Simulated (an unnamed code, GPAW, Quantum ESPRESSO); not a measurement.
# Bands by layer and vacuum level of monolayer GeS2, part 7 of 8

How far below the vacuum do the levels of monolayer GeS2 lie, and where along the normal do they sit?

unnamed code, Quantum ESPRESSO 7.5 and GPAW 26.7.0; DFT, LDA, plane-wave PAW, default files, scalar-relativistic (the session's first sound run).

So far. Step 4 (Layer-resolved bands, DOS and potential): The largest force component on a free atom is 0.077 eV/Å. The relaxation held a dispersion term that this run leaves out, so the two needn't agree; the term doesn't enter the levels.

## (9) Quantum ESPRESSO: bands

Level of this step: DFT, LDA, plane waves, ultrasoft GBRV pseudopotentials, scalar-relativistic (Quantum ESPRESSO).

The bands are solved at chosen points on the fixed potential, and their plane-wave coefficients give each state's share by layer.

Contents of bands.in:

```
&control
  calculation = 'bands'
  prefix = 'pes'
  outdir = './tmp'
  pseudo_dir = './pp'
  verbosity = 'high'
/
&system
  ibrav = 0
  nat = 3
  ntyp = 2
  ecutwfc = 40.0
  ecutrho = 200.0
  occupations = 'smearing'
  nbnd = 21
  smearing = 'fd'
  degauss = 0.00147
/
&electrons
  conv_thr = 1.8e-08
  mixing_beta = 0.3
  electron_maxstep = 120
  mixing_mode = 'local-TF'
  diago_full_acc = .true.
/
ATOMIC_SPECIES
S 32.0600 s_lda_v1.4.uspp.F.UPF
Ge 72.6300 ge_lda_v1.4.uspp.F.UPF
CELL_PARAMETERS angstrom
 3.393796370 0.000000000 -0.000000000
 0.000000000 3.393796370 0.000000000
 -0.000000000 0.000000000 17.809971535
ATOMIC_POSITIONS crystal
S 0.500000000 0.000000000 0.579610385
Ge 0.000000000 0.000000000 0.500000000
S -0.000000000 0.500000000 0.420389615
K_POINTS crystal
48
 0.50000000 0.50000000 0.00000000 1
 0.47500000 0.47500000 0.00000000 1
 0.45000000 0.45000000 0.00000000 1
 0.42500000 0.42500000 0.00000000 1
 0.40000000 0.40000000 0.00000000 1
 0.37500000 0.37500000 0.00000000 1
 ! [... 40 more points ...]
 0.50000000 0.42857143 0.00000000 1
 0.50000000 0.46428571 0.00000000 1
```

Command:

```bash
$ OMP_NUM_THREADS=1 mpirun -n 4 pw.x -nk 4 -in bands.in > bands.out
```

Log:

```text
[banner, memory and clock lines left out]
Program PWSCF v.7.5 starts

          URL

     Atomic positions and unit cell read from directory:
     ./tmp/pes.save/

     Message from routine setup:
     using ibrav=0 with symmetry is DISCOURAGED, use correct ibrav instead

     G-vector sticks info

     bravais-lattice index     =            0
     lattice parameter (alat)  =       6.4133  a.u.
     unit-cell volume          =    1384.3037 (a.u.)^3
     number of atoms/cell      =            3
     number of atomic types    =            2
     number of electrons       =        26.00
     number of Kohn-Sham states=           21
     kinetic-energy cutoff     =      40.0000  Ry
     charge density cutoff     =     200.0000  Ry
     Exchange-correlation=  SLA  PZ   NOGX NOGC
                           (   1   1   0   0   0   0   0)

     celldm(1)=   6.413346  celldm(2)=   0.000000  celldm(3)=   0.000000
     celldm(4)=   0.000000  celldm(5)=   0.000000  celldm(6)=   0.000000

     crystal axes: (cart. coord. in units of alat)
               a(1) = (   1.000000   0.000000  -0.000000 )
               a(2) = (   0.000000   1.000000   0.000000 )
               a(3) = (  -0.000000   0.000000   5.247802 )

     reciprocal axes: (cart. coord. in units 2 pi/alat)
               b(1) = (  1.000000 -0.000000  0.000000 )
               b(2) = ( -0.000000  1.000000 -0.000000 )
               b(3) = (  0.000000 -0.000000  0.190556 )

     PseudoPot. # 1 for S  read from file:
     ./pp/s_lda_v1.4.uspp.F.UPF
     Pseudo is Ultrasoft + core correction, Zval =  6.0
     Generated by new atomic code, or converted to UPF format
     Using radial grid of  907 points,  6 beta functions with:
                l(1) =   0
                l(2) =   0
                l(3) =   1
                l(4) =   1
                l(5) =   2
                l(6) =   2
     Q(r) pseudized with  8 coefficients,  rinner =    1.300   1.300   1.300
                                                       1.300   1.300

     PseudoPot. # 2 for Ge read from file:
     ./pp/ge_lda_v1.4.uspp.F.UPF
     Pseudo is Ultrasoft + core correction, Zval = 14.0
     Generated by new atomic code, or converted to UPF format
     Using radial grid of  873 points,  6 beta functions with:
                l(1) =   0
                l(2) =   0
                l(3) =   1
                l(4) =   1
                l(5) =   2
                l(6) =   2
     Q(r) pseudized with  8 coefficients,  rinner =    1.400   1.400   1.400
                                                       1.400   1.400

     atomic species   valence    mass     pseudopotential
     S                 6.00    32.06000     S ( 1.00)
     Ge               14.00    72.63000     Ge( 1.00)

      8 Sym. Ops. (no inversion) found

                                    s                        frac. trans.

      isym =  1     identity

 cryst.   s( 1) = (     1          0          0      )
                  (     0          1          0      )
                  (     0          0          1      )

 cart.    s( 1) = (  1.0000000  0.0000000  0.0000000 )
                  (  0.0000000  1.0000000  0.0000000 )
                  (  0.0000000  0.0000000  1.0000000 )

      isym =  2     180 deg rotation - cart. axis [0,0,1]

 cryst.   s( 2) = (    -1          0          0      )
                  (     0         -1          0      )
                  (     0          0          1      )

 cart.    s( 2) = ( -1.0000000  0.0000000  0.0000000 )
                  (  0.0000000 -1.0000000  0.0000000 )
                  (  0.0000000  0.0000000  1.0000000 )

      isym =  3     180 deg rotation - cart. axis [1,1,0]

 cryst.   s( 3) = (     0          1          0      )
                  (     1          0          0      )
                  (     0          0         -1      )

 cart.    s( 3) = (  0.0000000  1.0000000  0.0000000 )
                  (  1.0000000  0.0000000  0.0000000 )
                  (  0.0000000  0.0000000 -1.0000000 )

      isym =  4     180 deg rotation - cart. axis [1,-1,0]

 cryst.   s( 4) = (     0         -1          0      )
                  (    -1          0          0      )
                  (     0          0         -1      )

 cart.    s( 4) = (  0.0000000 -1.0000000  0.0000000 )
                  ( -1.0000000  0.0000000  0.0000000 )
                  (  0.0000000  0.0000000 -1.0000000 )

      isym =  5     inv. 180 deg rotation - cart. axis [0,1,0]

 cryst.   s( 5) = (     1          0          0      )
[...]
cart.    s( 5) = (  1.0000000  0.0000000  0.0000000 )
[...]
isym =  6     inv. 180 deg rotation - cart. axis [1,0,0]

 cryst.   s( 6) = (    -1          0          0      )
[...]
cart.    s( 6) = ( -1.0000000  0.0000000  0.0000000 )
[...]
isym =  7     inv.  90 deg rotation - cart. axis [0,0,-1]

 cryst.   s( 7) = (     0          1          0      )
                  (    -1          0          0      )
                  (     0          0         -1      )

 cart.    s( 7) = (  0.0000000 -1.0000000  0.0000000 )
                  (  1.0000000  0.0000000  0.0000000 )
                  (  0.0000000  0.0000000 -1.0000000 )

      isym =  8     inv.  90 deg rotation - cart. axis [0,0,1]

 cryst.   s( 8) = (     0         -1          0      )
                  (     1          0          0      )
                  (     0          0         -1      )

 cart.    s( 8) = (  0.0000000  1.0000000  0.0000000 )
                  ( -1.0000000  0.0000000  0.0000000 )
                  (  0.0000000  0.0000000 -1.0000000 )

   Cartesian axes

     site n.     atom                  positions (alat units)
         1        S      tau(   1) = (   0.5000000   0.0000000   3.0416806  )
         2        Ge     tau(   2) = (   0.0000000   0.0000000   2.6239010  )
         3        S      tau(   3) = (   0.0000000   0.5000000   2.2061215  )

   Crystallographic axes

     site n.     atom                  positions (cryst. coord.)
         1        S      tau(   1) = (  0.5000000  0.0000000  0.5796104  )
         2        Ge     tau(   2) = (  0.0000000  0.0000000  0.5000000  )
         3        S      tau(   3) = (  0.0000000  0.5000000  0.4203896  )

     number of k points=    48  Fermi-Dirac smearing, width (Ry)=  0.0015
                       cart. coord. in units 2pi/alat
        k(    1) = (   0.5000000   0.5000000   0.0000000), wk =   0.0416667
        k(    2) = (   0.4750000   0.4750000   0.0000000), wk =   0.0416667
        k(    3) = (   0.4500000   0.4500000   0.0000000), wk =   0.0416667
        k(    4) = (   0.4250000   0.4250000   0.0000000), wk =   0.0416667
[...]
k(   10) = (   0.2750000   0.2750000   0.0000000), wk =   0.0416667
        k(   11) = (   0.2500000   0.2500000   0.0000000), wk =   0.0416667
        k(   12) = (   0.2250000   0.2250000   0.0000000), wk =   0.0416667
        k(   13) = (   0.2000000   0.2000000   0.0000000), wk =   0.0416667
        k(   14) = (   0.1750000   0.1750000   0.0000000), wk =   0.0416667
        k(   15) = (   0.1500000   0.1500000   0.0000000), wk =   0.0416667
        k(   16) = (   0.1250000   0.1250000   0.0000000), wk =   0.0416667
[...]
cryst. coord.
[...]
k(   41) = (   0.5000000   0.2142857   0.0000000), wk =   0.0416667
        k(   42) = (   0.5000000   0.2500000   0.0000000), wk =   0.0416667
        k(   43) = (   0.5000000   0.2857143   0.0000000), wk =   0.0416667
        k(   44) = (   0.5000000   0.3214286   0.0000000), wk =   0.0416667
        k(   45) = (   0.5000000   0.3571429   0.0000000), wk =   0.0416667
        k(   46) = (   0.5000000   0.3928571   0.0000000), wk =   0.0416667
        k(   47) = (   0.5000000   0.4285714   0.0000000), wk =   0.0416667
        k(   48) = (   0.5000000   0.4642857   0.0000000), wk =   0.0416667

     Dense  grid:    66279 G-vectors     FFT dimensions: (  30,  30, 160)

     Smooth grid:    47155 G-vectors     FFT dimensions: (  25,  25, 135)

     The potential is recalculated from file :
     ./tmp/pes.save/charge-density

     negative rho (up, down):  4.657E-05 0.000E+00
     Starting wfcs are   17 randomized atomic wfcs +    4 random wfcs

     Band Structure Calculation
     Davidson diagonalization with overlap

     Computing kpt #:     1  of    12 on this pool

     Computing kpt #:     2  of    12 on this pool

     Computing kpt #:     3  of    12 on this pool

     Computing kpt #:     4  of    12 on this pool

     Computing kpt #:     5  of    12 on this pool

     Computing kpt #:     6  of    12 on this pool

     Computing kpt #:     7  of    12 on this pool

     Computing kpt #:     8  of    12 on this pool

     Computing kpt #:     9  of    12 on this pool

     Computing kpt #:    10  of    12 on this pool

     Computing kpt #:    11  of    12 on this pool

     Computing kpt #:    12  of    12 on this pool

     ethr =  6.92E-11,  avg # of iterations = 70.2

     End of band structure calculation

          k = 0.5000 0.5000 0.0000 (  5820 PWs)   bands (ev):

   -27.3307 -27.3307 -27.2639 -27.2611 -27.2544 -14.2205 -14.2205 -11.7853
    -7.6444  -5.5293  -5.5293  -5.2950  -4.1100  -0.2604   0.8500   0.8500
     4.2292   5.1553   6.7293   6.7293   7.7794

          k = 0.4750 0.4750 0.0000 (  5850 PWs)   bands (ev):

   -27.3306 -27.3306 -27.2640 -27.2615 -27.2543 -14.2646 -14.2241 -11.7384
    -7.6437  -5.5798  -5.5283  -5.2372  -4.0917  -0.2612   0.8732   0.8844
     4.2337   5.1176   6.7126   6.7671   7.8664

          k = 0.4500 0.4500 0.0000 (  5836 PWs)   bands (ev):

   -27.3304 -27.3302 -27.2643 -27.2626 -27.2538 -14.3873 -14.2352 -11.6071
    -7.6409  -5.6720  -5.5236  -5.1243  -4.0395  -0.2572   0.9411   0.9814
     4.2484   5.0178   6.6808   6.8762   8.0889

          k = 0.4250 0.4250 0.0000 (  5843 PWs)   bands (ev):

   -27.3299 -27.3295 -27.2648 -27.2645 -27.2532 -14.5669 -14.2538 -11.4129
    -7.6337  -5.7661  -5.5105  -4.9978  -3.9602  -0.2337   1.0490   1.1269
     4.2765   4.8876   6.6520   7.0367   7.7225

          k = 0.4000 0.4000 0.0000 (  5867 PWs)   bands (ev):

   -27.3293 -27.3285 -27.2670 -27.2654 -27.2523 -14.7817 -14.2801 -11.1768
    -7.6187  -5.8540  -5.4840  -4.8686  -3.8628  -0.1769   1.1883   1.3059
     4.3218   4.7620   6.6164   7.0706   7.4216

          k = 0.3750 0.3750 0.0000 (  5875 PWs)   bands (ev):

   -27.3286 -27.3273 -27.2702 -27.2662 -27.2511 -15.0153 -14.3142 -10.9149
    -7.5917  -5.9340  -5.4407  -4.7399  -3.7556  -0.0776   1.3471   1.5050
     4.3883   4.6710   6.5391   6.6858   7.5029

          k = 0.3500 0.3500 0.0000 (  5881 PWs)   bands (ev):

   -27.3277 -27.3259 -27.2738 -27.2672 -27.2499 -15.2566 -14.3558 -10.6380
    -7.5483  -6.0059  -5.3787  -4.6115  -3.6455   0.0663   1.5112   1.7119
     4.4796   4.6359   6.2661   6.3691   7.2028

          k = 0.3250 0.3250 0.0000 (  5889 PWs)   bands (ev):

   -27.3267 -27.3244 -27.2779 -27.2683 -27.2484 -15.4976 -14.4047 -10.3543
    -7.4842  -6.0691  -5.2985  -4.4813  -3.5374   0.2509   1.6667   1.9130
     4.5969   4.6653   5.8786   6.0644   6.8182

          k = 0.3000 0.3000 0.0000 (  5907 PWs)   bands (ev):

[...]
4.7333   4.7432   5.5421   5.6121   6.4258

          k = 0.2750 0.2750 0.0000 (  5915 PWs)   bands (ev):

[...]
4.7718   4.8325   5.1040   5.3122   6.1597

          k = 0.2500 0.2500 0.0000 (  5919 PWs)   bands (ev):

[...]
4.3463   4.7333   4.9307   5.3185   5.9116

          k = 0.2250 0.2250 0.0000 (  5917 PWs)   bands (ev):

[...]
3.7449   4.5092   4.8174   5.3532   5.7249

          k = 0.2000 0.2000 0.0000 (  5935 PWs)   bands (ev):

[...]
3.1679   4.2684   4.6513   5.1579   5.5930

          k = 0.1750 0.1750 0.0000 (  5923 PWs)   bands (ev):

[...]
2.7515   4.0334   4.4729   4.8595   5.4845

          k = 0.1500 0.1500 0.0000 (  5939 PWs)   bands (ev):

[...]
2.8335   3.8176   4.3054   4.5657   5.3692

          k = 0.1250 0.1250 0.0000 (  5941 PWs)   bands (ev):

[...]
3.0090   3.6454   4.1603   4.3040   5.2319

[...]
k = 0.5000 0.2143 0.0000 (  5906 PWs)   bands (ev):

[...]
4.2337   4.2547   5.7615   6.7540   6.7801

          k = 0.5000 0.2500 0.0000 (  5902 PWs)   bands (ev):

[...]
4.2025   4.6376   5.9509   6.7069   6.9802

          k = 0.5000 0.2857 0.0000 (  5892 PWs)   bands (ev):

[...]
4.2015   4.7891   6.4285   6.6088   7.2364

          k = 0.5000 0.3214 0.0000 (  5860 PWs)   bands (ev):

[...]
4.2221   4.8269   6.5207   6.9750   7.5637

          k = 0.5000 0.3571 0.0000 (  5856 PWs)   bands (ev):

   -27.3311 -27.3267 -27.2688 -27.2636 -27.2523 -14.7245 -14.3215 -11.2285
    -7.5452  -6.0280  -5.3689  -4.8321  -3.8652  -0.1760   1.2130   1.2827
     4.2414   4.8657   6.4801   7.2751   7.8601

          k = 0.5000 0.3929 0.0000 (  5852 PWs)   bands (ev):

   -27.3309 -27.3284 -27.2661 -27.2632 -27.2532 -14.5384 -14.2796 -11.4273
    -7.6087  -5.8690  -5.4263  -4.9837  -3.9628  -0.2326   1.0833   1.0965
     4.2479   4.9362   6.5032   7.2011   8.1052

          k = 0.5000 0.4286 0.0000 (  5850 PWs)   bands (ev):

   -27.3308 -27.3297 -27.2646 -27.2624 -27.2538 -14.3763 -14.2475 -11.6081
    -7.6357  -5.7197  -5.4787  -5.1216  -4.0398  -0.2568   0.9603   0.9655
     4.2425   5.0306   6.5821   6.9840   8.0691

          k = 0.5000 0.4643 0.0000 (  5848 PWs)   bands (ev):

   -27.3307 -27.3305 -27.2640 -27.2615 -27.2543 -14.2622 -14.2274 -11.7377
    -7.6434  -5.5926  -5.5158  -5.2368  -4.0915  -0.2612   0.8777   0.8810
     4.2334   5.1181   6.6805   6.8006   7.8659

     XML data file, pseudopotentials, collected wavefunctions

```

A(k,E), total over k along the path and E. Zero: valence-band maximum.

Values in eV⁻¹, 12 rows by 16 columns, each cell a mean:
```
0.1 0.9 2.0 1.2 1.0 0.2 0.0 0.1 1.0 1.0 1.0 0.4 0.6 1.8 0.9 0.1
1.9 1.2 0.5 1.1 1.0 1.1 0.1 0.5 0.2 0.1 0.0 0.0 0.3 0.2 1.2 2.0
1.1 1.0 0.6 0.0 0.0 1.0 1.9 1.5 1.0 1.1 1.0 1.0 0.8 0.8 1.0 1.1
0.1 0.0 0.0 0.0 0.0 0.0 0.1 0.1 0.1 0.1 0.1 0.1 0.0 0.0 0.0 0.1
0.0 0.0 0.0 0.0 0.0 0.2 0.9 0.8 1.0 1.0 1.1 1.0 0.5 0.0 0.0 0.0
0.0 0.0 0.2 1.0 1.5 1.9 1.2 1.2 0.6 0.1 0.1 0.1 0.7 0.7 0.0 0.0
1.1 1.1 1.1 1.1 0.7 0.2 0.2 0.2 0.6 1.0 1.0 0.7 0.7 0.7 1.2 1.1
0.9 1.1 1.4 1.1 0.9 1.0 2.5 2.0 2.0 1.9 1.3 1.4 1.4 1.5 1.4 0.9
2.2 1.9 1.4 1.0 1.2 1.9 0.7 1.0 0.3 0.3 0.8 0.9 0.9 0.4 1.7 2.1
0.1 0.1 0.2 0.8 1.0 0.1 0.0 0.1 0.9 1.0 0.9 0.9 1.3 1.6 0.2 0.1
1.1 0.9 1.0 0.4 0.0 0.0 0.1 0.0 0.0 0.1 0.1 0.1 0.1 0.2 1.0 1.1
0.0 0.0 0.0 0.1 0.9 1.0 1.0 0.9 0.8 0.0 0.0 0.0 0.0 0.0 0.0 0.0
```
Columns: k along the path (Å⁻¹) from 0 to 3.16; rows upwards: E (eV) from -7.03 to 4.15.

Peaks of A(k,E) at the labelled points: for each region the eleven nearest the zero at most, each over 6 % of that point's highest, and the highest may be left out; weight and spread sum the levels within three half widths or 0.3 eV, so near peaks share levels. Peaks of the spectral function, the first 40 of 56 rows:

| point | weight on | E (eV) | A (1/eV) | weight near the peak | rms spread of levels (eV) |
| --- | --- | --- | --- | --- | --- |
| M | total | -5.67 | 6.199 | 1 | 0 |
| M | total | -3.55 | 12.95 | 3 | 0.11 |
| M | total | -3.31 | 6.917 | 3 | 0.11 |
| M | total | -2.13 | 6.376 | 1 | 0 |
| M | total | 1.73 | 6.256 | 1 | 0 |
| M | total | 2.83 | 12.71 | 2 | 0 |
| M | top | -5.67 | 1.713 | 0.276 | 0 |
| M | top | -3.55 | 3.401 | 0.806 | 0.112 |
| M | top | -3.31 | 1.937 | 0.806 | 0.112 |
| M | top | -2.13 | 2.315 | 0.364 | 0 |
| M | top | 1.73 | 2.133 | 0.341 | 0 |
| M | top | 2.83 | 3.06 | 0.481 | 0 |
| M | middle | -5.67 | 0.63 | 0.101 | 0 |
| M | middle | -3.55 | 4.315 | 0.84 | 0.093 |
| M | middle | -3.31 | 1.237 | 0.84 | 0.093 |
| M | middle | -2.13 | 0.265 | 0.041 | 0 |
| M | middle | 1.73 | 1.705 | 0.273 | 0 |
| M | middle | 2.83 | 2.453 | 0.386 | 0 |
| Γ | total | -6.43 | 6.357 | 1 | 0 |
| Γ | total | -3.23 | 12.4 | 2 | 0 |
| Γ | total | -2.49 | 6.402 | 1 | 0 |
| Γ | total | -0.47 | 12.67 | 2 | 0 |
| Γ | total | 1.47 | 6.466 | 1 | 0 |
| Γ | total | 1.87 | 6.377 | 1 | 0 |
| Γ | top | -6.43 | 1.994 | 0.314 | 0 |
| Γ | top | -3.23 | 2.712 | 0.437 | 0 |
| Γ | top | -2.49 | 1.932 | 0.303 | 0 |
| Γ | top | -0.47 | 4.348 | 0.687 | 0 |
| Γ | top | 1.47 | 1.183 | 0.183 | 0 |
| Γ | top | 1.87 | 1.068 | 0.167 | 0 |
| Γ | middle | -6.43 | 1.934 | 0.304 | 0 |
| Γ | middle | -3.23 | 3.215 | 0.519 | 0 |
| Γ | middle | -2.49 | 1.056 | 0.164 | 0 |
| Γ | middle | -0.47 | 0.788 | 0.124 | 0 |
| Γ | middle | 1.47 | 1.753 | 0.271 | 0 |
| Γ | middle | 1.87 | 1.783 | 0.28 | 0 |
| X | total | -5.03 | 6.352 | 1 | 0 |
| X | total | -3.43 | 6.185 | 1 | 0 |
| X | total | -2.63 | 6.502 | 1 | 0 |
| X | total | -2.33 | 6.391 | 2 | 0.152 |

Levels are drawn here with a half width of 0.05 eV, so heights of A(k,E) don't compare between steps with other widths.

(Part 7 of 8 ends here.)

[Logs are printed without paths, hosts, clocks, repeated set-up lines and the standing remarks that a program may print on its own settings, such as how far it seeks lower states.]

[Hosts, paths, dates, database ids (printed as entryN), source tags and the programs' standing remarks are cut or masked in the printed files.]

[Maps of the electrostatic potential energy from the unnamed code leave out the sawtooth potential of an applied field or a dipole correction, so their vacuum need not be flat; work functions include it.]
